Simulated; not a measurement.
# BaMn2Sb2: parallel and opposed starts, part 2 of 2

Does BaMn2Sb2 prefer parallel or opposed moments?

Plane-wave spin-polarised DFT; first run at PBE; each input names its own settings.

So far, largest site moment (μB): step 2 (order 1, typed as ferro ++) 3.58; step 3 (run 2 (antiferro q=(1/2,1/2,1/2) +−−+)) 3.66; step 4 (run 3 (antiferro +−)) 3.67; step 5 (start 4: antiferro q=(0,0,1/2) +−+−) 3.66.

### Step 6. Order 5, typed as antiferro q=(1/2,1/2,1/2) +−+−

Level of this step: PBE; plane-wave spin-polarised DFT, collinear, PAW, self-consistent single point; PAW set soft_1.

The cell is doubled to 10 atoms to hold this order.

Contents of input.yaml:

```yaml
crystal:
  lattice:
    - [-4.530306, 4.530306, 12.943824]
    - [0.0, 0.0, 12.943824]
    - [0.0, 4.530306, 0.0]
  atoms:
    - { symbol: Ba, position: [0.0, 0.0, 0.0] }
    - { symbol: Ba, position: [0.5, 0.0, 0.0] }
    - { symbol: Mn, position: [0.0, 0.25, 0.5], spin: 3.5 }
    - { symbol: Mn, position: [0.5, 0.25, 0.5], spin: -3.5 }
    - { symbol: Mn, position: [0.5, 0.75, 0.5], spin: 3.5 }
    - { symbol: Mn, position: [0.0, 0.75, 0.5], spin: -3.5 }
    - { symbol: Sb, position: [0.0, 0.636233, 0.0] }
    - { symbol: Sb, position: [0.5, 0.636233, 0.0] }
    - { symbol: Sb, position: [0.0, 0.363767, 0.0] }
    - { symbol: Sb, position: [0.5, 0.363767, 0.0] }
magnetization:
  spin_polarized: true
kpoints:
  mp_grid: { grid: [5, 10, 10] }
hamiltonian:
  xc: pbe
  pseudopotentials: { kind: paw, paw: { folder: soft_1 } }
scf:
  occupations: { method: fermi_dirac, width: 0.05 }
  lower_state_search: "off"
checkpoint:
  write: ground.run
  compress: false
  write_wavefunctions: false
  write_every: 100000
```

Run with:

```bash
> dft run input.yaml --threads 4 --pin off --max-ram 8192MiB --backend cpu --events-out ev --progress --plain --runs-dir out
```

Numbers of over 12 decimals in the logs are rounded to 6 here.

Output:

```text
[...]
Crystal: 10 atoms, lattice volume = 265.655 Å³
Basis set: ecut = 420 eV, 5195 PW (Γ), FFT grids on a1−a2−a3, a2, a3
Bands: 93, of which v1, the nominal top of the filled ones, is band 70 counted from 1 (69 counted from 0)
Symmetry: 16 space group operations
[...]
k-points: 63 of 500
[...]
Starting moments: Σ|m| = 14 μB on 4 of 10 sites
[...]
Free energy (F): -53435.979133 eV
[...]
Internal energy: -53435.897935 eV  (E = F + TS)
E sigma→0 (E₀):  -53435.938534 eV
Entropy (-TS):   -0.081198 eV (-8.120 meV/atom)
Fermi energy:    10.742933 eV
[...]
[key lines of the parts left out:]
SCF converged after 13 iterations
Magnetization: 0.0000 μB (70.0000 up, 70.0000 down)
```

It took 36 s on 4 threads of Arm Neoverse V1, shared host; peak memory 2 GiB; 2.4 min of CPU time.

The run ends antiferromagnetic, with moments up to 3.60 μB, 10.2 meV an atom above the first run in free energy.

### Step 7. Order 6, typed as antiferro q=(0,1/2,0) +−+−

This order needs a doubled cell of 10 atoms.

This run holds the same structure in another cell (a 14.443 → 7.221 Å, b 12.944 → 14.443 Å, c 4.530 → 7.221 Å, α 90.0 → 143.4°, β 71.7 → 143.4°, γ 26.3 → 52.7°).

input.yaml, the sections that differ from step 6:

```yaml
crystal:
  lattice:
    - [-2.265153, 2.265153, 6.471912]
    - [4.530306, -4.530306, 12.943824]
    - [2.265153, 2.265153, -6.471912]
  atoms:
    - { symbol: Ba, position: [0.0, 0.0, 0.0] }
    - { symbol: Ba, position: [0.0, 0.5, 0.0] }
    - { symbol: Mn, position: [0.75, 0.125, 0.5], spin: 3.5 }
    - { symbol: Mn, position: [0.75, 0.625, 0.5], spin: -3.5 }
    - { symbol: Mn, position: [0.25, 0.375, 0.5], spin: 3.5 }
    - { symbol: Mn, position: [0.25, 0.875, 0.5], spin: -3.5 }
    - { symbol: Sb, position: [0.636233, 0.3181165, 0.0] }
    - { symbol: Sb, position: [0.636233, 0.8181165, 0.0] }
    - { symbol: Sb, position: [0.363767, 0.1818835, 0.0] }
    - { symbol: Sb, position: [0.363767, 0.6818835, 0.0] }
kpoints:
  mp_grid: { grid: [10, 5, 10] }
# magnetization, hamiltonian, scf, checkpoint: as in step 6
```

Output:

```text
[...]
Crystal: 10 atoms, lattice volume = 265.655 Å³
Basis set: ecut = 420 eV, 5169 PW (Γ), FFT grids on a1+a3, a2+2a3, a3
Bands: 93, of which v1, the nominal top of the filled ones, is band 70 counted from 1 (69 counted from 0)
Symmetry: 4 space group operations
[...]
k-points: 141 of 500
[...]
Starting moments: Σ|m| = 14 μB on 4 of 10 sites
[...]
Free energy (F): -53436.496189 eV
[...]
Internal energy: -53436.441271 eV  (E = F + TS)
E sigma→0 (E₀):  -53436.468730 eV
Entropy (-TS):   -0.054918 eV (-5.492 meV/atom)
Fermi energy:    10.844650 eV
[...]
[key lines of the parts left out:]
SCF converged after 12 iterations
Magnetization: 0.0000 μB (70.0000 up, 70.0000 down)
```

Wall time 72 s (4 threads); peak memory 3.5 GiB; 4.5 min of CPU time.

The run ends antiferromagnetic, with moments up to 3.66 μB, 41.5 meV an atom below the first run in free energy.

### Step 8. Energies of the orders

Lowest of the starts tried; no proof of the ground state. Ranking, by row:

| typed order | final state | order kept | energy over the lowest (meV an atom) | energy (meV a magnetic atom) | largest moment (μB) | net moment (μB a cell) | atoms |
| --- | --- | --- | --- | --- | --- | --- | --- |
| antiferro +- | antiferromagnetic | yes | 0 | 0 | 3.671 | 0 | 5 |
| antiferro q=(1/2,1/2,1/2) +--+ | antiferromagnetic | yes | 11.87 | 29.67 | 3.664 | 0 | 10 |
| antiferro q=(0,0,1/2) +-+- | antiferromagnetic | yes | 37.83 | 94.58 | 3.657 | 0 | 10 |
| antiferro q=(0,1/2,0) +-+- | antiferromagnetic | yes | 52.9 | 132.3 | 3.657 | 0 | 10 |
| ferro ++ | ferromagnetic | yes | 94.4 | 236 | 3.581 | 7.573 | 5 |
| antiferro q=(1/2,1/2,1/2) +-+- | antiferromagnetic | yes | 104.6 | 261.5 | 3.6 | 0 | 10 |

### Step 9. Check by the couplings

Couplings from a run on the lowest state (constrained moments), for some of the shells:

| pair | distance (Å) | mean J (meV) | range within the shell (meV) |
| --- | --- | --- | --- |
| Mn–Mn | 3.20 | -39.5 | 0 |
| Mn–Mn | 4.53 | -14.1 | 0 |
| Mn–Mn | 6.41 | -1.37 | 0 |
| Mn–Mn | 6.47 | -3.60 | 0 |
| Mn–Mn | 7.16 | 0.146 | 0 |
| Mn–Mn | 7.22 | -0.271 | 0 |
| Mn–Mn | 7.90 | -1.76 | 3.1 |
| Mn–Mn | 9.06 | 0.391 | 0 |

With E = −Σ J e·e over ordered pairs, summed pair by pair out to 11.55 Å, the orders cost (meV a magnetic atom):

| typed order | self-consistent | from the couplings |
| --- | --- | --- |
| antiferro +- | 0.0 | 0.0 |
| antiferro q=(1/2,1/2,1/2) +--+ | 29.7 | 31.2 |
| antiferro q=(0,0,1/2) +-+- | 94.6 | 49.0 |
| antiferro q=(0,1/2,0) +-+- | 132.3 | 116.6 |
| ferro ++ | 236.0 | 350.4 |
| antiferro q=(1/2,1/2,1/2) +-+- | 261.5 | 306.3 |

### Step 10. Outcome

```json
{
 "lowest state found": "antiferromagnetic (typed antiferro +−)",
 "largest site moment in that state": "3.67 μB",
 "net moment a cell in that state": "0 μB",
 "next state": "antiferromagnetic, 29.7 meV a magnetic atom higher"
}
```

Of the runs that finished, the antiferromagnetic state from the start «antiferro +−» lies lowest, with moments up to 3.67 μB, 30 meV a magnetic atom below the next, another antiferromagnetic state. The moments on Mn change by no more than 3 % between the orders, so they keep their size. The couplings rank the orders otherwise than the self-consistent runs; why was not tested.

To bear in mind: Only free energies at a smearing of 0.05 eV are compared; with states at the Fermi level the differences shift at zero width. Only the starts of this study were tried, which is no proof of the ground state: further patterns and wavevectors are not in the ranking. The cell is a computed entry of a database, at its computed volume; whether it is the phase that this substance takes at low temperature was not checked, so the results belong to this structure alone. The program's own search for lower states was off in the run that this rests on.

[Logs and program files are shortened in this print: banners, set-up blocks, solver, clock and traceback lines can be left out without a mark of their own.]

[Logs are printed without paths, hosts, clocks, repeated set-up lines and the standing remarks that a program may print on its own settings, such as how far it seeks lower states.]

[Hosts, paths, dates, database ids (printed as entryN), source tags and the programs' standing remarks are cut or masked in the printed files.]

[Where a cell is said to come from a database of computed structures, the database is the Materials Project.]
